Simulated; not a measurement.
The system is EuZnGe, space group Immm.

```
Eu Zn Ge
1.0
    -2.17927    3.78044    4.33200
     2.17927   -3.78044    4.33200
     2.17927    3.78044   -4.33200
Eu Zn Ge
2 2 2
Direct
  0.75042 0.75042 0.00000
  0.24958 0.24958 0.00000
  0.33258 0.00000 0.33258
  0.66742 0.00000 0.66742
  0.83210 0.50000 0.33209
  0.16790 0.50000 0.66790
```

Method: PBEsol with U = 6 eV on Eu f; plane-wave spin-polarised DFT, collinear, default PAW files, self-consistent single point. Settings: cutoff 420 eV, 12×12×12 k-mesh, Fermi-Dirac occupations, smearing width 0.1 eV, search for lower states off, initial order antiferro +-, supercell matrix ([1, 0, 0], [0, 1, 0], [0, 0, 1]), start orbitals atoms, PAW set soft 2, starting moments 7 -7 0 0 0 0 μB. Functional: PBEsol with U = 6 eV on Eu f. The cell is a computed entry of a database, at its computed volume; whether it is the phase that this substance takes at low temperature was not checked, so the results belong to this structure alone. The program's own search for lower states was off in the run that this rests on. The 4f shell is half filled, so it carries no orbital moment to first order.

**Question.** What does the calculation give for the site moment?

By Hund's rule a half-filled 4f shell holds seven parallel spins, so Eu carries about 7 μB. Opposed moments of equal size cancel, so the cell has no net moment. Symmetry leaves 3 kinds of site among the 6 atoms, and equivalent atoms carry values of equal size. Of the site moment by atom, the largest in size is 6.95 μB, on Eu1.

Site moment by atom:

| atom | site moment (μB) |
| --- | --- |
| Eu1 | 6.95 |
| Eu2 | -6.95 |
| Zn3 | 0.00 |
| Zn4 | 0.00 |
| Ge5 | 0.00 |
| Ge6 | 0.00 |

Run time: 4.9 min on 4 threads of Arm Neoverse V1, shared host (SCF, PBEsol+U, spin-polarised, EuZnGe, 6 atoms, k-mesh 12×12×12, cutoff 420 eV).

[Logs and program files are shortened in this print: banners, set-up blocks, solver, clock and traceback lines can be left out without a mark of their own.]

[Logs are printed without paths, hosts, clocks, repeated set-up lines and the standing remarks that a program may print on its own settings, such as how far it seeks lower states.]

[Hosts, paths, dates, database ids (printed as entryN), source tags and the programs' standing remarks are cut or masked in the printed files.]

[Where a cell is said to come from a database of computed structures, the database is the Materials Project.]
